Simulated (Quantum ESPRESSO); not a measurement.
## Angle-resolved view of monolayer T-PtS2, strain +2 %

The cell holds 3 atoms: 2 S and 1 Pt. Cell: a = 3.614 Å, b = 3.614 Å, c = 17.288 Å, α = 90.0°, β = 90.0°, γ = 120.0°. It derives from PtS2. How the cell was made: sheets cut from a layered crystal; 1 sheet; biaxial strain (%): 2.; then relaxed. Regions: L1, 1 atom (1 S); L2, 1 atom (1 Pt); L3, 1 atom (1 S). Vacuum lies along c.

```xyz
3
Lattice="3.6141 0.0000 0.0000 -1.8070 3.1299 0.0000 0.0000 0.0000 17.2876" Properties=species:S:1:pos:R:3
S     0.0000    2.0866    9.8098
Pt    0.0000    0.0000    8.6438
S     1.8070    1.0433    7.4778
```

| Property | Result |
| --- | --- |
| method | DFT, PBEsol, plane waves, ultrasoft GBRV pseudopotentials, scalar-relativistic |
| program | Quantum ESPRESSO 7.5 |
| settings of one run | cutoff 544.2 eV, 12×12×1 k-mesh, fd occupations, smearing width 0.02 eV, gbrv-pbesol-1.5, 22 bands, spectral half width 0.05 eV, supercell matrix ([1, 0, 0], [0, 1, 0], [0, 0, 1]), weights of the smooth orbitals' plane-wave coefficients, renormalised |
| notes | Spin–orbit coupling is left out, which matters for the heavy atoms here. The affinity uses the Kohn–Sham gap, which is too small, so the true affinity is lower and the true ionisation potential usually higher. |
| ionisation potential | 6.30 eV |
| electron affinity (Kohn–Sham) | 4.68 eV |

The valence top of monolayer T-PtS2, strain +2 % lies 6.30 eV below the vacuum and the lowest empty level 4.68 eV. The gap on the path is indirect, from a point between K and Γ to a point between Γ and M.

Measured cost of this study's runs, whether or not they are used above (PtS2, 3 atoms, cutoff 544.2 eV), on shared hosts:

| program | run | level | k-mesh | hardware | wall time |
| --- | --- | --- | --- | --- | --- |
| Quantum ESPRESSO's pw.x | relaxation of atoms | PBEsol+D3(BJ) | 6×6×1 | 4 MPI ranks of Intel Xeon at 2.70GHz | 69 s |
| Quantum ESPRESSO's pw.x | SCF | PBEsol | 12×12×1 | 4 MPI ranks of Intel Xeon at 2.70GHz | 47 s |
| Quantum ESPRESSO's pp.x and average.x | post-processing | PBEsol | 12×12×1 | 1 thread of Intel Xeon at 2.70GHz | 4.6 s |
| Quantum ESPRESSO's pw.x | bands at fixed density | PBEsol | – | 4 MPI ranks of Intel Xeon at 2.70GHz | 39 s |

Each time is that of one step. Some steps read the files of earlier runs, which need not all be listed here.

[Logs are printed without paths, hosts, clocks, repeated set-up lines and the standing remarks that a program may print on its own settings, such as how far it seeks lower states.]

[Hosts, paths, dates, database ids (printed as entryN), source tags and the programs' standing remarks are cut or masked in the printed files.]

[Maps of the electrostatic potential energy from the unnamed code leave out the sawtooth potential of an applied field or a dipole correction, so their vacuum need not be flat; work functions include it.]
